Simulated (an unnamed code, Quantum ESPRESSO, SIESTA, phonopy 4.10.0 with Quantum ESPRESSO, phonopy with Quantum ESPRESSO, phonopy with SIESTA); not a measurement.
# Li (P6/mmm): phonons from several programs

How far do programs and bases agree on the phonons of Li (P6/mmm)?

Method: DFT LDA, scalar-relativistic, plane waves, PseudoDojo norm-conserving pseudopotentials (first level), in Quantum ESPRESSO 7.5.

This is not the structure that Li takes at ambient pressure and room temperature (bcc); it is a model or a phase of other conditions.

## (1) Starting point

Symmetry: P6/mmm, No. 191, hexagonal system. Conventional cell: a = 4.949 Å, b = 4.949 Å, c = 2.889 Å, α = 90.00°, β = 90.00°, γ = 120.00°. Li has 14 Li at 2.89 to 3.20 Å nearest. Nearest to Li lie 11 Li at 2.86 to 3.20 Å.

Coordinates:

```cif
data_structure
_symmetry_space_group_name_H-M 'P 1'
_symmetry_Int_Tables_number 1
_cell_length_a 4.9489
_cell_length_b 4.9489
_cell_length_c 2.8888
_cell_angle_alpha 90.000
_cell_angle_beta 90.000
_cell_angle_gamma 120.000
_cell_volume 61.27
loop_
_atom_site_label
_atom_site_type_symbol
_atom_site_fract_x
_atom_site_fract_y
_atom_site_fract_z
_atom_site_occupancy
Li1 Li 0.00000 0.00000 0.00000 1
Li2 Li 0.66667 0.33333 0.50000 1
Li3 Li 0.33333 0.66667 0.50000 1
```

## (2) A probe with smearing

A cheap run with smearing and empty bands tells whether the crystal has a gap, which sets the smearing width and the k meshes later on.

This step: DFT LDA, scalar-relativistic, plane waves, PAW; PAW set soft_1 (unnamed code).

File input.yaml:

```yaml
crystal:
  lattice:
    - [4.94886713, 0.0, 0.0]
    - [-2.47443357, 4.28584466, 0.0]
    - [0.0, 0.0, 2.888843]
  atoms:
    - { symbol: Li, position: [0.0, 0.0, 0.0] }
    - { symbol: Li, position: [0.66666667, 0.33333333, 0.5] }
    - { symbol: Li, position: [0.33333333, 0.66666667, 0.5] }
kpoints:
  mp_grid: { grid: [6, 6, 6] }
hamiltonian:
  xc: lda
  pseudopotentials: { kind: paw, paw: { folder: soft_1 }, xc_functional: pbe }
scf:
  occupations: { method: gaussian, width: 0.1 }
output:
  forces: true
  stress: true
  eigenvalues: true
```

Command:

```console
$ dft run input.yaml --threads 4 --pin off --max-ram 9216MiB --backend cpu --events-out ev --progress --plain --runs-dir out
```

Log:

```text
Engine: dft, aarch64-unknown-linux-gnu
Pseudopotentials: kind: paw
Pseudopotential: Li, paw, valence charge 3, recommended cutoff 420 eV (normal), soft_1/Li.paw
Functional definition: SPW92
  exchange = slater_x
  correlation = pw_c
Crystal: 3 atoms, lattice volume = 61.273 Å³
Basis set: ecut = 420 eV, 1227 PW (Γ)
Bands: 9, of which v1, the nominal top of the filled ones, is band 5 counted from 1 (4 counted from 0)
Symmetry: 24 space group operations
Space group: P6/mmm (ITA 191), of the structure as read, at distance tolerance 3.9e-5 Å
k-points: 28 of 216
Non-local potential: Li, projectors of the file, l = 0: 3, l = 1: 2, l = 2: 1
PAW form: soft (Blöchl's): semilocal exchange-correlation on the pseudo side does not see the compensation charge
PAW one-centre angular grid: Li, 110 points (default); XC on 64 Gauss nodes
Initial density: superposition of atomic densities (chi_scale 0.1, normalization cell)
[...]
E_smearing   = -0.009802  (= −TS)
  E_closure    = 0.000000  (closes the sum)
  Σ components = -604.849659   (vs F -604.849659, Δ=0.00e0)
--- Forces (eV/Å), atoms counted from 1 ---
  atom   1  Li    -0.00000000     0.00000000     0.00000000
  atom   2  Li    -0.00000000    -0.00000000    -0.00000000
  atom   3  Li     0.00000000     0.00000000     0.00000000
  max |Σ_I F_I| component: 1.16e-18 eV/Å
--- Stress (GPa, compression-positive) ---
       -0.650899       0.000000       0.000000
        0.000000      -0.650899      -0.000000
        0.000000      -0.000000      -1.659454
  P = ⅓ Tr σ = -0.9871 GPa (-9.871 kbar)
--- Band table (eV; the first three rows and the last of 28) ---
  k-point 0: bands = ["-44.8124", "-44.7902", "-44.7189", "-2.6286", "2.9263", "2.9263", "2.9810", "2.9810", "6.6505"]
  k-point 1: bands = ["-44.8090", "-44.7873", "-44.7159", "-2.2616", "3.4008", "3.4008", "3.4716", "3.4716", "5.7152"]
  k-point 2: bands = ["-44.8022", "-44.7814", "-44.7100", "-1.1660", "3.1891", "4.7738", "4.7738", "4.9370", "4.9370"]
  k-point 27: bands = ["-44.7886", "-44.7886", "-44.7071", "1.6732", "2.1285", "2.1285", "4.1079", "4.1079", "5.0112"]
[key lines of the parts left out:]
SCF converged after 6 iterations
Free energy (F): -604.849659 eV
Fermi energy:    0.908325 eV
```

Run time: 0.38 s. Hardware: 4 threads of Arm Neoverse V1, shared host; peak memory 0.27 GiB; 1.1 s of CPU time.

Numbers from this step:

```
pressure          : -0.9871 GPa
volume per atom   : 20.42 Å³
gap on the k-mesh : 0 eV
```

No gap opens on this mesh, so smearing is kept; the start stands at -0.99 GPa.

## (3) The level's own cell, Quantum ESPRESSO LDA

A level has its own equilibrium cell, which is sought here; levels that aren't relaxed below take the first one's cell. Plane waves with PseudoDojo NC potentials: the basis doesn't move with the atoms and converges with the cutoff.

This step: DFT LDA, scalar-relativistic, plane waves, PseudoDojo norm-conserving pseudopotentials (Quantum ESPRESSO 7.5).

File relax.py:

```python
import os
import numpy as np
from ase.io import read, write
from ase.calculators.espresso import Espresso, EspressoProfile
from ase.constraints import FixSymmetry
from ase.optimize import BFGS
from ase.filters import FrechetCellFilter

def calculator(label):
    return Espresso(profile=EspressoProfile(command='mpirun -n 4 pw.x -nk 4', pseudo_dir=os.path.abspath('pseudo')), directory=label,
                    pseudopotentials={'Li': 'Li.upf'}, kpts=(12, 12, 14),
                    input_data=dict(ecutwfc=77.0, ecutrho=308.0, occupations='smearing', smearing='fd', degauss=0.00735, conv_thr=1e-10,
                                    mixing_beta=0.7, electron_maxstep=200, tprnfor=True, tstress=True))

atoms = read('POSCAR')
atoms.set_constraint(FixSymmetry(atoms, symprec=1e-3))
atoms.calc = calculator('relax')
opt = BFGS(FrechetCellFilter(atoms), trajectory='relax.traj')
if not opt.run(fmax=0.002, steps=80):
    raise RuntimeError('relaxation not converged')
print('cell', atoms.cell.cellpar().round(4), 'volume per atom', round(atoms.get_volume() / len(atoms), 4))
```

File POSCAR:

```
Li
 1.0000000000000000
     4.9488671300000000    0.0000000000000000    0.0000000000000000
    -2.4744335700000000    4.2858446600000004    0.0000000000000000
     0.0000000000000000    0.0000000000000000    2.8888430000000000
 Li 
   3
Direct
  0.0000000000000000  0.0000000000000000  0.0000000000000000
  0.6666666700000000  0.3333333300000000  0.5000000000000000
  0.3333333300000000  0.6666666700000001  0.5000000000000000
```

Command:

```console
$ python relax.py
```

Log:

```text
[clock times left out]
Step          Energy          fmax
BFGS:    0     -580.884872        0.129712
BFGS:    1     -580.885479        0.126702
BFGS:    2     -580.897762        0.007002
BFGS:    3     -580.897795        0.002272
BFGS:    4     -580.897795        0.002009
BFGS:    5     -580.897795        0.001800
cell [  4.8234   4.8234   2.8333  90.      90.     120.    ] volume per atom 19.0287
```

Hardware: 4 MPI ranks.

The steps of the relaxation:

```csv
step,energy less that of the first step (eV),volume (Å³)
1,0.0000,61.27
2,-0.0006,61.17
3,-0.0129,56.91
4,-0.0129,57.10
5,-0.0129,57.09
6,-0.0129,57.09
```

```csv
"conventional cell, symmetrised",before,after,change
a (Å),4.949,4.823,-2.5 %
b (Å),4.949,4.823,-2.5 %
c (Å),2.889,2.833,-1.9 %
volume (Å³/atom),20.42,19.03,-6.8 %
```

Final coordinates:

```xyz
3
Lattice="4.8234 0.0000 0.0000 -2.4117 4.1772 0.0000 0.0000 0.0000 2.8333" Properties=species:S:1:pos:R:3 pbc="T T T"
Li    0.0000    0.0000    0.0000
Li    2.4117    1.3924    1.4166
Li    0.0000    2.7848    1.4166
```

Worked out from the results:

```yaml
volume_per_atom: 19.03 Å³
```

The cutoff is raised for this step, since the stress converges more slowly than the forces and a low one would shrink the cell.

## (4) Forces on displaced supercells, Quantum ESPRESSO LDA (own cell)

Moving one atom of a 2×2×2 supercell by 0.02 Å and reading all forces gives a row of force constants; symmetry keeps the number of cells small.

File forces.py:

```python
import os
import numpy as np
from ase.io import read, write
from ase.calculators.espresso import Espresso, EspressoProfile
from glob import glob

def calculator(label):
    return Espresso(profile=EspressoProfile(command='mpirun -n 4 pw.x -nk 4', pseudo_dir=os.path.abspath('pseudo')), directory=label,
                    pseudopotentials={'Li': 'Li.upf'}, kpts=(5, 5, 6),
                    input_data=dict(ecutwfc=66.0, ecutrho=264.0, occupations='smearing', smearing='fd', degauss=0.00735, conv_thr=1e-10,
                                    mixing_beta=0.7, electron_maxstep=200, tprnfor=True, tstress=False))

forces = []
for name in sorted(glob('POSCAR-*')):
    atoms = read(name, format='vasp')
    atoms.calc = calculator(name.replace('POSCAR', 'disp'))
    forces.append(atoms.get_forces())
    print(name, 'energy', round(atoms.get_potential_energy(), 6), 'eV  largest force', round(float(abs(forces[-1]).max()), 5), 'eV/A', flush=True)
np.save('forces.npy', np.array(forces))
```

File POSCAR:

```
Li
 1.0000000000000000
     4.8234126820233394    0.0000000000000000    0.0000000000000000
    -2.4117063160116698    4.1771979300020012    0.0000000000000000
     0.0000000000000000    0.0000000000000000    2.8332868999999996
 Li 
   3
Direct
  0.0000000000000000  0.0000000000000000  0.0000000000000000
  0.6666666666666666  0.3333333333333333  0.5000000000000000
  0.3333333333333333  0.6666666666666666  0.5000000000000000
```

File displace.py:

```python
import phonopy
from phonopy.interface.calculator import read_crystal_structure, write_supercells_with_displacements

cell, info = read_crystal_structure('POSCAR', interface_mode='vasp')
ph = phonopy.Phonopy(cell, supercell_matrix=[2, 2, 2], primitive_matrix='P')
ph.generate_displacements(distance=0.02)
write_supercells_with_displacements('vasp', ph.supercell, ph.supercells_with_displacements)
ph.save('phonopy_disp.yaml')
print(len(ph.supercells_with_displacements), 'displaced supercells of', len(ph.supercell), 'atoms')
```

Command:

```console
$ python displace.py
$ python forces.py
```

Log:

```text
POSCAR-001 energy -4647.117667 eV  largest force 0.02089 eV/A
POSCAR-002 energy -4647.117646 eV  largest force 0.02622 eV/A
```

The largest force components lie between 0.021 and 0.026 eV/Å.

## (5) Force constants by phonopy, Quantum ESPRESSO LDA (own cell)

Forces over shifts give the constants, symmetry fills in the rest, and the drift of the forces is removed so that the acoustic modes vanish at Γ. Only wavevectors that fit the supercell are exact.

File phonons.py:

```python
import numpy as np
import phonopy

ph = phonopy.load('phonopy_disp.yaml', produce_fc=False, is_nac=False)
f = np.load('forces.npy')
ph.forces = f - f.mean(axis=1, keepdims=True)
ph.produce_force_constants()
ph.symmetrize_force_constants()
ph.run_mesh([2, 2, 2], is_gamma_center=True)
for q, w, x in zip(ph.mesh.qpoints, ph.mesh.weights, ph.mesh.frequencies):
    print('q', np.round(q, 4), 'weight', w, 'THz', np.round(x, 3))
ph.run_mesh([15, 15, 15], is_gamma_center=True)
ph.run_thermal_properties(temperatures=[100, 300], cutoff_frequency=0.05)
for t, F, S, C in zip(*ph.thermal_properties.thermal_properties):
    print(f'T {t:.0f} K  F {F:.3f} kJ/mol  S {S:.3f} J/K/mol  Cv {C:.3f} J/K/mol')
```

Command:

```console
$ python phonons.py
```

Log:

```text
q [0. 0. 0.] weight 1 THz [-3.144 -0.    -0.    -0.     5.189  8.482  8.482  9.543  9.543]
q [-0.5  0.   0. ] weight 3 THz [-2.089  1.341  4.255  4.952  5.065  5.86   7.07   8.014 10.074]
q [ 0.   0.  -0.5] weight 1 THz [ 4.557  4.557  7.194  7.194  9.226 10.264 10.264 10.409 10.552]
q [-0.5  0.  -0.5] weight 3 THz [ 2.497  4.686  5.446  6.402  7.313  9.606  9.612 10.011 10.638]
T 100 K  F 11.141 kJ/mol  S 20.152 J/K/mol  Cv 34.780 J/K/mol
T 300 K  F 0.776 kJ/mol  S 78.575 J/K/mol  Cv 66.082 J/K/mol
```

Worked out from the results:

```yaml
share_of_modes_beyond_3i_cm_minus1_on_the_dense_interpolated_mesh: 0.0173
lowest_frequency_on_the_path: -104.9 cm⁻¹
highest_optical_zone_centre_mode_no_lo_to_term: 318.3 cm⁻¹
lowest_optical_zone_centre_mode: -104.9 cm⁻¹
lowest_mode_on_the_q_mesh_acoustic_ones_at_the_zone_centre_apart: -104.9 cm⁻¹
```

No LO-TO term; unit eigenvectors of the mass-weighted matrix. Modes at Γ (negative means imaginary):

```csv
mode,frequency (cm⁻¹)
1,-104.9
2,0.0
3,0.0
4,0.0
5,173.1
6,282.9
7,282.9
8,318.3
9,318.3
```

Displacements in mode 1 (-104.9 cm⁻¹), the largest set to 1:
```
Li1  0.00  0.00  0.00
Li2  0.00  0.00 -1.00
Li3  0.00  0.00  1.00
```

Displacements in mode 9 (318.3 cm⁻¹), the largest set to 1:
```
Li1  0.00  0.00  0.00
Li2 -1.00  0.84  0.00
Li3  1.00 -0.84  0.00
```

Frequencies (cm⁻¹) at each irreducible wavevector; negative means imaginary. Frequencies by wavevector:

```csv
q (fractions),star,mode 1,mode 2,mode 3,mode 4,mode 5,mode 6,mode 7,mode 8,mode 9
0 0 0,1,-104.9,0,0,0,173.1,282.9,282.9,318.3,318.3
-0.5 0 0,3,-69.67,44.74,141.9,165.2,168.9,195.5,235.8,267.3,336
0 0 -0.5,1,152,152,240,240,307.7,342.4,342.4,347.2,352
-0.5 0 -0.5,3,83.28,156.3,181.7,213.5,243.9,320.4,320.6,333.9,354.8
```

Phonopy, no LO-TO term. The phonon branches at the labelled points (cm⁻¹):

```csv
point,branch 1,branch 2,branch 3,branch 4,branch 5,branch 6,branch 7,branch 8,branch 9
Γ,-105,0,0,0,173,283,283,318,318
halfway,-92,33,103,142,160,226,244,311,332
M,-70,45,142,165,169,196,236,267,336
halfway,-61,34,141,151,171,184,252,277,326
K,-33,-33,139,140,173,173,277,277,312
halfway,-87,35,111,156,165,222,224,315,327
Γ,-105,0,0,0,173,283,283,318,318
halfway,97,97,219,234,266,266,276,331,331
A,152,152,240,240,308,342,342,347,352
halfway,122,149,199,227,307,314,336,338,353
L,83,156,182,214,244,320,321,334,355
halfway,59,162,199,202,245,312,320,321,364
H,23,179,179,231,231,293,320,320,368
halfway,110,155,192,221,303,315,325,333,359
A,152,152,240,240,308,342,342,347,352
jump to L,83,156,182,214,244,320,321,334,355
halfway,133,142,194,206,219,232,254,292,334
M,-70,45,142,165,169,196,236,267,336
jump to H,23,179,179,231,231,293,320,320,368
halfway,101,159,159,226,226,246,266,266,330
K,-33,-33,139,140,173,173,277,277,312
```

The phonon branches as a text plot (rows in cm⁻¹):

```
    358 |                       *****************        **
    339 |  *****            ***********     *************  **
    319 |***    ************  *   *************  *       *   ****
    299 |   *      *         * *** *    *****  ** ***    **
    280 |**  * ****    ****** *     *              * **   **  ***
    260 | **  * ***   *     **       *     *       **  **   **
    240 |  ** **   * **     *******   *****   ***************
    220 |   **             **     *****  ** ***  ** **      **
    201 |    ***    *     *        *   **  * *     ******    **
    181 |*   *  *****   **          **** ****    **  **  **   ***
    161 | ******     ***   *    **  *****  **  ***    ***  **  *
    142 |    *********     *  ** ***         ***  ****  *    ****
    122 |  **       * *   *        *         *     *         **
    102 |            *      **      *       *     *   *     *
     82 | **          *   *          **          *     *   *
     63 | *            *   *           *   *              *    *
     43 |   ****   **  * **             *              **
     23 |***    *    *** *               **              *      *
      4 |*              *
    -16 |        **
    -36 |        **
    -56 |       *
    -75 |    ***   **                                   *
    -95 |****        *****
         Γ    M  K      Γ       A     L  H     A|L     M|H      K
```

The thermal lines of the log leave the imaginary modes out and are not taken as results.

The lowest mode on the 2×2×2 mesh, acoustic ones at Γ apart, is imaginary, 105i cm⁻¹.

## (6) Relaxing the cell, SIESTA LDA SZ

A level has its own equilibrium cell, which is sought here; levels that aren't relaxed below take the first one's cell. Strictly confined atomic orbitals (SZ) keep the basis small; forces then carry an error of the basis and a ripple from the real-space grid.

This step: DFT LDA, numerical atomic orbitals (SZ), PseudoDojo norm-conserving pseudopotentials converted to PSML (SIESTA 5.4.2).

File relax.py:

```python
import os
import numpy as np
from ase.io import read, write
from ase.units import Rydberg
from ase.calculators.siesta import Siesta
from ase.calculators.siesta.parameters import Species
from ase.constraints import FixSymmetry
from ase.optimize import BFGS
from ase.filters import FrechetCellFilter

def calculator(label):
    return Siesta(label='siesta', directory=label, command='mpirun -n 4 siesta < PREFIX.fdf > PREFIX.out', xc='PW92', basis_set='SZ',
                  energy_shift=0.005 * Rydberg, mesh_cutoff=800 * Rydberg, spin='non-polarized', pseudo_path=os.path.abspath('pseudo'), symlink_pseudos=True,
                  species=[Species(symbol=e, basis_set='SZ', pseudopotential=e + '.psml') for e in ['Li']],
                  fdf_arguments={'kgrid.MonkhorstPack': ['12 0 0 0.0', '0 12 0 0.0', '0 0 14 0.0'], 'SCF.DM.Tolerance': 1e-6, 'MaxSCFIterations': 200, 'SCF.MustConverge': True,
                                 'ElectronicTemperature': '0.1 eV', 'SCF.Mixer.Weight': 0.2, 'SCF.Mixer.History': 8, 'Diag.ParallelOverK': True, 'PAO.Polarization.NonPerturbative': True,
                                 'Grid.CellSampling': ['0.5 0.5 0.0', '0.5 0.0 0.5', '0.0 0.5 0.5']})

atoms = read('POSCAR')
atoms.set_constraint(FixSymmetry(atoms, symprec=1e-3))
atoms.calc = calculator('relax')
opt = BFGS(FrechetCellFilter(atoms), trajectory='relax.traj')
if not opt.run(fmax=0.002, steps=80):
    raise RuntimeError('relaxation not converged')
print('cell', atoms.cell.cellpar().round(4), 'volume per atom', round(atoms.get_volume() / len(atoms), 4))
```

POSCAR is that of step 4.

Command:

```console
$ python relax.py
```

Log:

```text
[clock times left out]
Step          Energy          fmax
BFGS:    0     -578.970924        0.538666
BFGS:    1     -578.979418        0.519637
BFGS:    2     -579.096954        0.083735
BFGS:    3     -579.100198        0.016796
BFGS:    4     -579.100282        0.004814
BFGS:    5     -579.100283        0.004261
BFGS:    6     -579.100285        0.003270
BFGS:    7     -579.100288        0.003034
BFGS:    8     -579.100292        0.001869
cell [  5.1204   5.1204   3.078   90.      90.     120.    ] volume per atom 23.2957
```

The steps of the relaxation:

```csv
step,energy less that of the first step (eV),volume (Å³)
1,0.0000,57.09
2,-0.0085,57.45
3,-0.1260,67.52
4,-0.1293,69.48
5,-0.1294,69.84
6,-0.1294,69.86
7,-0.1294,69.88
8,-0.1294,69.90
9,-0.1294,69.89
```

```csv
"conventional cell, symmetrised",before,after,change
a (Å),4.823,5.120,+6.2 %
b (Å),4.823,5.120,+6.2 %
c (Å),2.833,3.078,+8.6 %
volume (Å³/atom),19.03,23.30,+22.4 %
```

Final coordinates:

```
CELL_PARAMETERS angstrom
5.12036 0.00000 0.00000
-2.56018 4.43436 0.00000
0.00000 0.00000 3.07798
ATOMIC_POSITIONS crystal
Li 0.00000 0.00000 0.00000
Li 0.66667 0.33333 0.50000
Li 0.33333 0.66667 0.50000
```

Numbers from this step:

```yaml
volume_per_atom: 23.30 Å³
```

Its volume is 22.4 % above that of the first level, more than one functional should allow: the basis or the potentials of one of the two are at fault.

## (7) Displaced cells, SIESTA LDA SZ (own cell)

File forces.py:

```python
import os
import numpy as np
from ase.io import read, write
from ase.units import Rydberg
from ase.calculators.siesta import Siesta
from ase.calculators.siesta.parameters import Species
from glob import glob

def calculator(label):
    return Siesta(label='siesta', directory=label, command='mpirun -n 4 siesta < PREFIX.fdf > PREFIX.out', xc='PW92', basis_set='SZ',
                  energy_shift=0.005 * Rydberg, mesh_cutoff=800 * Rydberg, spin='non-polarized', pseudo_path=os.path.abspath('pseudo'), symlink_pseudos=True,
                  species=[Species(symbol=e, basis_set='SZ', pseudopotential=e + '.psml') for e in ['Li']],
                  fdf_arguments={'kgrid.MonkhorstPack': ['5 0 0 0.0', '0 5 0 0.0', '0 0 6 0.0'], 'SCF.DM.Tolerance': 1e-6, 'MaxSCFIterations': 200, 'SCF.MustConverge': True,
                                 'ElectronicTemperature': '0.1 eV', 'SCF.Mixer.Weight': 0.2, 'SCF.Mixer.History': 8, 'Diag.ParallelOverK': True, 'PAO.Polarization.NonPerturbative': True,
                                 'Grid.CellSampling': ['0.5 0.5 0.0', '0.5 0.0 0.5', '0.0 0.5 0.5']})

forces = []
for name in sorted(glob('POSCAR-*')):
    atoms = read(name, format='vasp')
    atoms.calc = calculator(name.replace('POSCAR', 'disp'))
    forces.append(atoms.get_forces())
    print(name, 'energy', round(atoms.get_potential_energy(), 6), 'eV  largest force', round(float(abs(forces[-1]).max()), 5), 'eV/A', flush=True)
np.save('forces.npy', np.array(forces))
```

File POSCAR:

```
Li
 1.0000000000000000
     5.1203551040430622    0.0000000000000000    0.0000000000000000
    -2.5601775770215318    4.4343575820648491    0.0000000000000000
     0.0000000000000000    0.0000000000000000    3.0779809000000000
 Li 
   3
Direct
  0.0000000000000000  0.0000000000000000  0.0000000000000000
  0.6666666666666666  0.3333333333333333  0.5000000000000000
  0.3333333333333333  0.6666666666666666  0.5000000000000000
```

displace.py is that of step 4.

Command:

```console
$ python displace.py
$ python forces.py
```

Log:

```text
POSCAR-001 energy -4632.685586 eV  largest force 0.02166 eV/A
POSCAR-002 energy -4632.685557 eV  largest force 0.02903 eV/A
```

Hardware: 4 MPI ranks.

Worked out from the results:

```
net force left over, by displaced cell : 0, 0 eV/Å
```

The largest force components lie between 0.022 and 0.029 eV/Å.

(Continued in part 2 of 2.)

[Host names and launcher messages were left out of these logs when they were recorded.]

[Logs are printed without paths, hosts, clocks, repeated set-up lines and the standing remarks that a program may print on its own settings, such as how far it seeks lower states.]

[Hosts, paths, dates, database ids (printed as entryN), source tags and the programs' standing remarks are cut or masked in the printed files.]
